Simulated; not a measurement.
## TiO2 (model structure): convergence and level of theory in optics

Settings are changed, step by step, from a base run on TiO2 (model structure). The cell was made here by substitution or stacking, whether or not such a phase is known. The cell given below was relaxed beforehand with the program.

Method: DFT, PBE, plane-wave PAW, default files, scalar-relativistic, independent-particle optical response without local fields.

## Step 1: Starting point

The cell holds 3 atoms: 1 Ti and 2 O. Cell: a = 2.989 Å, b = 2.989 Å, c = 28.414 Å, α = 90.0°, β = 90.0°, γ = 120.0°. All S replaced by O in a single layer of TiS2. Vacuum lies along c.

## Step 2: Spectrum

With the density converged, the vertical transitions are summed over the zone.

The input, input.yaml:

```yaml
crystal:
  lattice:
    - [2.9891944467, 0.0, 0.0]
    - [-1.4945972233, 2.5887183277, 0.0]
    - [0.0, 0.0, 28.4144892136]
  atoms:
    - { symbol: Ti, position: [0.0, 0.0, 0.3316529792] }
    - { symbol: O, position: [0.3333333333, 0.6666666667, 0.2976892038] }
    - { symbol: O, position: [0.6666666667, 0.3333333333, 0.3656167546] }
  periodic: [true, true, false]
kpoints:
  mp_grid: { grid: [10, 10, 1] }
scf:
  occupations: { method: fixed }
hamiltonian:
  xc: pbe
  pseudopotentials: { kind: paw }
output:
  optics:
    e_range: [0, 20]
    de: 0.05
    sigma: 0.1
    nscf_kmesh: { grid: [18, 18, 1] }
    bands: { spectra_wanted_up_to: 20 }
```

Started as:

```console
> dft run input.yaml --threads 4 --pin off --max-ram 8192MiB --backend cpu --events-out ev --progress --plain --runs-dir out
```

Numbers of over 12 decimals in the logs are rounded to 6 here.

Log:

```text
[...]
Crystal: 3 atoms, lattice volume = 219.877 Å³
Basis set: ecut = 420 eV, 4199 PW (Γ)
Bands: 16, of which v1, the nominal top of the filled ones, is band 12 counted from 1 (11 counted from 0)
[...]
Space group: P-3m1 (ITA 164), of the structure as read, at distance tolerance 6.0e-5 Å
k-points: 14 of 100
[...]
preconditioner: auto → none  [insulator: Δε(μ)=2.705 eV  Ē_g=9.918 eV  n_scr=16 (ndim 8)  ℏωp=10.0 eV  f_vac=0.825  ε∞_Penn≈2.0]
[...]
SCF 1 converged in 10 iterations: F = -3638.318487 eV  dr2 = 2.09e-12
[...]
SCF converged after 10 iterations
Free energy (F): -3638.318487 eV
[...]
Fermi energy:    -8.301187 eV
[...]
(head of the table of spectra)
# eps_inf(xx yy zz) = 2.018423 2.018423 1.541634
# eps_inf_bands = all
# eps_inf_summed_bands(xx yy zz) = 2.000835 2.000835 1.522706
# eps_inf_completed(xx yy zz) = 2.018423 2.018423 1.541634
# k_sum = mesh_cells
# eps2_relative_error = 0.0009
# eps_inf_relative_error = 0.0045
# f_sum_n_eff(xx yy zz) = 13.241976 13.241976 12.992114 of n_electrons = 24.000000
# f_sum_n_eff_momentum_only(xx yy zz) = 11.239613 11.239613 11.177301
# n_bands = 61
# n_bands_set_by = photon_energy
# valid_up_to_ev = 26.722974
# evaluated_top_ev = 88.200000
# all_electron_strengths = true
# band_completion = completed
# lanczos_steps = 6
# wanted_up_to_ev = 20.000000
# change_inside_cells = 0.0007 (estimated)
```

Run time: 18 s. Hardware: 4 threads of Intel Xeon 6975P-C (Granite Rapids), shared host; peak memory 1.1 GiB.

Numbers from this step:

* static polarisability along x: 2.303 Å
* onset (0.5 % absorbance, or the direct gap if higher): 2.891 eV
* strongest absorbance peak: 7.161 eV
* peak absorbance: 18.14 %
* least direct gap on the mesh: 2.891 eV
* bands summed: 61
* spectra valid up to: 26.72 eV
* program's estimate of the k-sum error in Im epsilon: 0.09 %
* electrons in the f-sum: 13.24

The absorbance of the free sheet, E ∥ x or y has structure finer than the step of the table below, so its rows give means over 0.5 eV, whole bins alone (the curve runs from 0 to 20 eV). Peaks (eV: height): 3.70: 7.12, 4.40: 12.9, 5.50: 9.51, 6.05: 16.6, 7.15: 18.1, 7.95: 15.8, 9.75: 8.50.

Absorbance of the free sheet, E ∥ x or y against photon energy; means over each step:

```csv
photon energy (eV),"absorbance of the free sheet, E ∥ x or y (%)"
2.0,0
2.5,0.00472
3.0,2.66
3.5,6.04
4.0,5.63
4.5,10.1
5.0,6.99
5.5,6.93
6.0,10.8
6.5,13.0
7.0,16.4
7.5,10.8
8.0,10.9
8.5,4.57
9.0,4.29
9.5,4.45
10.0,3.73
10.5,1.14
11.0,0.971
11.5,1.09
12.0,1.22
12.5,1.41
13.0,1.70
13.5,2.15
14.0,2.54
14.5,3.02
15.0,3.88
15.5,3.95
16.0,4.23
16.5,4.74
17.0,4.37
17.5,5.28
18.0,5.53
18.5,5.25
19.0,6.31
19.5,5.09
```

## Step 3: Uniaxial strain, x -2.0 %

Deforming the cell changes overlaps and with them gaps and oscillator strengths.

Edit input.yaml of step 2 so:

```diff
@@ -2,4 +2,4 @@
   lattice:
-    - [2.9891944467, 0.0, 0.0]
-    - [-1.4945972233, 2.5887183277, 0.0]
+    - [2.9294105578, 0.0, 0.0]
+    - [-1.4647052789, 2.5887183277, 0.0]
     - [0.0, 0.0, 28.4144892136]
```

Log:

```text
[...]
Crystal: 3 atoms, lattice volume = 215.479 Å³
Basis set: ecut = 420 eV, 4147 PW (Γ)
Bands: 16, of which v1, the nominal top of the filled ones, is band 12 counted from 1 (11 counted from 0)
[...]
k-points: 31 of 100
[...]
SCF 1 converged in 10 iterations: F = -3638.298706 eV  dr2 = 8.51e-12
[...]
SCF converged after 10 iterations
Free energy (F): -3638.298706 eV
[...]
Fermi energy:    -8.323737 eV
[...]
(head of the table of spectra)
# eps_inf(xx yy zz) = 2.005541 1.996705 1.542900
# eps_inf_bands = all
# eps_inf_summed_bands(xx yy zz) = 1.987769 1.978776 1.523584
# eps_inf_completed(xx yy zz) = 2.005541 1.996705 1.542900
# k_sum = mesh_cells
# eps2_relative_error = 0.0008
# eps_inf_relative_error = 0.0042
# f_sum_n_eff(xx yy zz) = 13.266769 13.240284 12.987793 of n_electrons = 24.000000
# f_sum_n_eff_momentum_only(xx yy zz) = 11.213001 11.216644 11.151275
# n_bands = 60
# n_bands_set_by = photon_energy
# valid_up_to_ev = 26.616837
# evaluated_top_ev = 88.600000
# all_electron_strengths = true
# band_completion = completed
# lanczos_steps = 7
# wanted_up_to_ev = 20.000000
# change_inside_cells = 0.0008 (estimated)
```

Run time: 35 s. Hardware: 4 threads; peak memory 1.6 GiB.

This step gave:

```
static polarisability along x                         : 2.274 Å
onset (0.5 % absorbance, or the direct gap if higher) : 2.869 eV
strongest absorbance peak                             : 7.497 eV
peak absorbance                                       : 19.16 %
least direct gap on the mesh                          : 2.869 eV
bands summed                                          : 60
spectra valid up to                                   : 26.62 eV
program's estimate of the k-sum error in Im epsilon   : 0.08 %
electrons in the f-sum                                : 13.27
```

The atoms keep their fractional positions in the strained cell; they aren't relaxed.

The static polarisability goes from 2.30 to 2.27 Å, the least direct gap goes from 2.89 to 2.87 eV, the onset goes from 2.89 to 2.87 eV and the strongest peak goes from 7.16 to 7.50 eV, at 1.9 times the base run's time.

## Step 4: Line width, 0.3 eV

Only the lines' width or shape changes, not the transitions.

Edit input.yaml of step 3 so:

```diff
@@ -2,4 +2,4 @@
   lattice:
-    - [2.9294105578, 0.0, 0.0]
-    - [-1.4647052789, 2.5887183277, 0.0]
+    - [2.9891944467, 0.0, 0.0]
+    - [-1.4945972233, 2.5887183277, 0.0]
     - [0.0, 0.0, 28.4144892136]
@@ -21,3 +21,3 @@
     de: 0.05
-    sigma: 0.1
+    sigma: 0.3
     nscf_kmesh: { grid: [18, 18, 1] }
```

Log:

```text
[...]
Crystal: 3 atoms, lattice volume = 219.877 Å³
Basis set: ecut = 420 eV, 4199 PW (Γ)
Bands: 16, of which v1, the nominal top of the filled ones, is band 12 counted from 1 (11 counted from 0)
[...]
k-points: 14 of 100
[...]
SCF 1 converged in 10 iterations: F = -3638.318487 eV  dr2 = 2.09e-12
[...]
SCF converged after 10 iterations
Free energy (F): -3638.318487 eV
[...]
Fermi energy:    -8.301187 eV
[...]
(head of the table of spectra)
# eps_inf(xx yy zz) = 2.020039 2.020039 1.542275
# eps_inf_bands = all
# eps_inf_summed_bands(xx yy zz) = 2.003382 2.003382 1.524867
# eps_inf_completed(xx yy zz) = 2.020039 2.020039 1.542275
# k_sum = mesh_cells
# eps2_relative_error = 0.0054
# eps_inf_relative_error = 0.0044
# f_sum_n_eff(xx yy zz) = 13.391762 13.391762 13.235299 of n_electrons = 24.000000
# f_sum_n_eff_momentum_only(xx yy zz) = 11.365412 11.365412 11.358303
# n_bands = 64
# n_bands_set_by = photon_energy
# valid_up_to_ev = 27.060338
# evaluated_top_ev = 89.450000
# all_electron_strengths = true
# band_completion = completed
# lanczos_steps = 6
# wanted_up_to_ev = 20.000000
# change_inside_cells = 0.0005 (estimated)
```

Run time: 18 s. Hardware: 4 threads; peak memory 1 GiB.

Read-outs, printed or worked out from the files:

```
static polarisability along x                         : 2.306 Å
onset (0.5 % absorbance, or the direct gap if higher) : 2.891 eV
strongest absorbance peak                             : 7.070 eV
peak absorbance                                       : 16.09 %
least direct gap on the mesh                          : 2.891 eV
bands summed                                          : 64
spectra valid up to                                   : 27.06 eV
program's estimate of the k-sum error in Im epsilon   : 0.54 %
electrons in the f-sum                                : 13.39
```

The absorbance of the free sheet has structure finer than the step of the table below, so its rows give means over 0.5 eV, whole bins alone (the curve runs from 0 to 20 eV). Peaks (eV: height): base run 3.70: 7.12, 4.40: 12.9, 5.50: 9.51, 6.05: 16.6, 7.15: 18.1, 7.95: 15.8, 9.75: 8.50; line width, 0.3 eV 4.45: 9.81, 7.05: 16.1.

The runs together. Table of absorbance of the free sheet by photon energy; means over each step:

```csv
photon energy (eV),base run (%),"line width, 0.3 eV (%)"
2.0,0,4.2e-4
2.5,0.00472,0.202
3.0,2.66,2.67
3.5,6.04,5.57
4.0,5.63,6.60
4.5,10.1,9.18
5.0,6.99,7.23
5.5,6.93,7.12
6.0,10.8,10.8
6.5,13.0,13.4
7.0,16.4,15.5
7.5,10.8,12.1
8.0,10.9,10.1
8.5,4.57,5.34
9.0,4.29,4.28
9.5,4.45,4.40
10.0,3.73,3.72
10.5,1.14,1.31
11.0,0.971,0.985
11.5,1.09,1.10
12.0,1.22,1.21
12.5,1.41,1.42
13.0,1.70,1.72
13.5,2.15,2.14
14.0,2.54,2.54
14.5,3.02,3.07
15.0,3.88,3.77
15.5,3.95,3.98
16.0,4.23,4.25
16.5,4.74,4.60
17.0,4.37,4.60
17.5,5.28,5.18
18.0,5.53,5.45
18.5,5.25,5.47
19.0,6.31,5.92
19.5,5.09,5.52
```

The static polarisability hardly moves (2.303 to 2.306 Å), the least direct gap stays at 2.89 eV, the onset stays at 2.89 eV and the strongest peak goes from 7.16 to 7.07 eV, at about the same cost.

## Step 5: A changed input

In this try the input is made faulty on purpose, to show what that does.

Edit input.yaml of step 4 so:

```diff
@@ -14,2 +14,3 @@
   occupations: { method: fixed }
+  max_iter: 60
 hamiltonian:
@@ -21,3 +22,3 @@
     de: 0.05
-    sigma: 0.3
+    sigma: 3.0
     nscf_kmesh: { grid: [18, 18, 1] }
```

Log:

```text
[...]
Crystal: 3 atoms, lattice volume = 219.877 Å³
Basis set: ecut = 420 eV, 4199 PW (Γ)
Bands: 16, of which v1, the nominal top of the filled ones, is band 12 counted from 1 (11 counted from 0)
Symmetry: 12 space group operations
[...]
k-points: 14 of 100
[...]
SCF iter   1: F=—  HF=-3638.318530 eV  |F-HF|=—  |Δ(HF+E_count)|=         —  Δρ=2.17e-3  dr2=3.93e-3  ethr=1.77e-3  ⟨swp⟩=6.1  Hψ=1349  notcnv=0  defer=19
[...]
SCF iter  10: F=-3638.318487 eV  HF=-3638.318487 eV  |F-HF|=2.18e-11  |Δ(HF+E_count)|=  1.91e-11  Δρ=3.35e-8  dr2=2.09e-12  ethr=1.00e-12  ⟨swp⟩=11.1  Hψ=1061  notcnv=0
SCF 1 converged in 10 iterations: F = -3638.318487 eV  dr2 = 2.09e-12
[...]
NSCF: frozen V_eff on 37 k-points
[...]
output.optics: what the bands over the 108 summed would add to eps1, eps2 and the energy-loss function is held between a lower and an upper bound (3 Lanczos steps). eps1, eps2 and their loss function (loss_summed_bands) are given on every row as the summed bands alone make them. Along an axis, on a row where the two bounds hold the loss function to about 1 % of the greater of itself and 0.5 % of |1/eps|, its cell (loss_completed) is given, with the completed eps1 and eps2 that it is formed of (a cell that is left empty reads nan in the table and null in the record). The two bounds hold it so along every axis on all 401 rows up to 20.000 eV. [rest of the remark cut]
SCF converged after 10 iterations
Free energy (F): -3638.318487 eV
[...]
Internal energy: -3638.318487 eV  (E = F + TS)
E sigma→0 (E₀):  -3638.318487 eV
Fermi energy:    -8.301187 eV
[...]
--- Band table (eV; the first three rows and the last of 14) ---
  k-point 0: bands = [... 8 lower, -11.9080, -8.9359, -8.4717, -8.4717, -5.5809, -5.5809, -3.8751, -1.3989]
  k-point 1: bands = [... 8 lower, -11.7873, -8.9894, -8.7063, -8.6860, -5.4471, -5.3502, -3.9147, -1.7363]
  k-point 2: bands = [... 8 lower, -11.4331, -9.9470, -9.1038, -8.3890, -5.2553, -4.9119, -4.0516, -2.2403]
  k-point 13: bands = [... 8 lower, -10.9390, -9.8443, -9.7656, -9.2155, -5.3267, -4.3698, -4.2936, -2.0217]
```

Elapsed: 20 s, on 4 threads; peak memory 1.2 GiB.

The run finished. A setting was moved off its sound value on purpose, so it serves as a test and not as the result.

The fault put into the input: lines several electronvolts wide (output.optics.sigma = 3.0).

The cure is to go back to the base run's input.

The static polarisability goes from 2.30 to 2.70 Å, the least direct gap stays at 2.89 eV and the strongest peak goes from 7.16 to 7.14 eV, at about the same cost. The lines are 3 eV wide here and 0.1 eV there, which moves peaks by itself.

The absorbance of the free sheet has structure finer than the step of the table below, so its rows give means over 1 eV, whole bins alone (the curve runs from 0 to 20 eV). Peaks (eV: height): sound run 3.7: 7.12, 4.4: 12.9, 5.5: 9.51, 6.0: 16.6, 7.2: 18.1, 8.0: 15.8, 9.8: 8.50; this run 7.2: 9.34.

The runs together. Table of absorbance of the free sheet by photon energy; means over each step:

```csv
photon energy (eV),sound run (%),this run (%)
1,0,0.287
2,0,1.15
3,2.72,2.70
4,7.43,4.76
5,7.28,6.90
6,10.3,8.56
7,14.7,9.28
8,8.68,8.88
9,4.22,7.55
10,3.63,5.78
11,0.983,4.16
12,1.21,3.10
13,1.72,2.72
14,2.57,2.89
15,3.70,3.37
16,4.25,3.95
17,4.75,4.48
18,5.42,4.88
19,5.57,5.08
```

## Step 6: Spin-orbit coupling

Spin-orbit coupling splits p, d and f bands, most on heavy atoms, and doubles the states to solve for.

This step: DFT, PBE, plane-wave PAW, default files, with spin-orbit coupling, independent-particle optical response without local fields.

Edit input.yaml of step 5 so:

```diff
@@ -14,6 +14,8 @@
   occupations: { method: fixed }
-  max_iter: 60
 hamiltonian:
   xc: pbe
-  pseudopotentials: { kind: paw }
+  pseudopotentials: { kind: paw_fr }
+magnetization:
+  noncollinear: true
+  spin_orbit: true
 output:
@@ -22,3 +24,3 @@
     de: 0.05
-    sigma: 3.0
+    sigma: 0.1
     nscf_kmesh: { grid: [18, 18, 1] }
```

Log:

```text
[...]
Crystal: 3 atoms, lattice volume = 219.877 Å³
Basis set: ecut = 420 eV, 4199 PW (Γ)
Bands: 32, of which v1, the nominal top of the filled ones, is band 24 counted from 1 (23 counted from 0)
[...]
k-points: 14 of 100
[...]
SCF 1 converged in 12 iterations: F = -3638.391713 eV  dr2 = 5.28e-12
[...]
SCF converged after 12 iterations
Magnetization: |M| = 0.0000 μB,  M = (+0.0000, +0.0000, +0.0000) μB
[...]
Free energy (F): -3638.391713 eV
[...]
Fermi energy:    -8.301056 eV
[...]
(head of the table of spectra)
# eps_inf(xx yy zz) = 2.018358 2.018358 1.541590
# eps_inf_bands = all
# eps_inf_summed_bands(xx yy zz) = 2.000612 2.000612 1.522428
# eps_inf_completed(xx yy zz) = 2.018358 2.018358 1.541590
# k_sum = mesh_cells
# eps2_relative_error = 0.0009
# eps_inf_relative_error = 0.0042
# f_sum_n_eff(xx yy zz) = 13.214200 13.214200 12.954358 of n_electrons = 24.000000
# f_sum_n_eff_momentum_only(xx yy zz) = 11.217146 11.217146 11.149457
# n_bands = 121
# n_bands_set_by = photon_energy
# valid_up_to_ev = 26.723019
# evaluated_top_ev = 88.200000
# all_electron_strengths = true
# band_completion = completed
# lanczos_steps = 7
# wanted_up_to_ev = 20.000000
# change_inside_cells = 0.0007 (estimated)
```

The job ended after 2.3 min (4 threads; peak memory 2.3 GiB).

Numbers from this step:

- static polarisability along x: 2.303 Å
- onset (0.5 % absorbance, or the direct gap if higher): 2.873 eV
- strongest absorbance peak: 7.162 eV
- peak absorbance: 18.13 %
- least direct gap on the mesh: 2.873 eV
- bands summed: 121
- spectra valid up to: 26.72 eV
- program's estimate of the k-sum error in Im epsilon: 0.09 %
- electrons in the f-sum: 13.21

(Part 1 of 2 ends here.)

[Logs are printed without paths, hosts, clocks, repeated set-up lines and the standing remarks that a program may print on its own settings, such as how far it seeks lower states.]

[Hosts, paths, dates, database ids (printed as entryN), source tags and the programs' standing remarks are cut or masked in the printed files.]
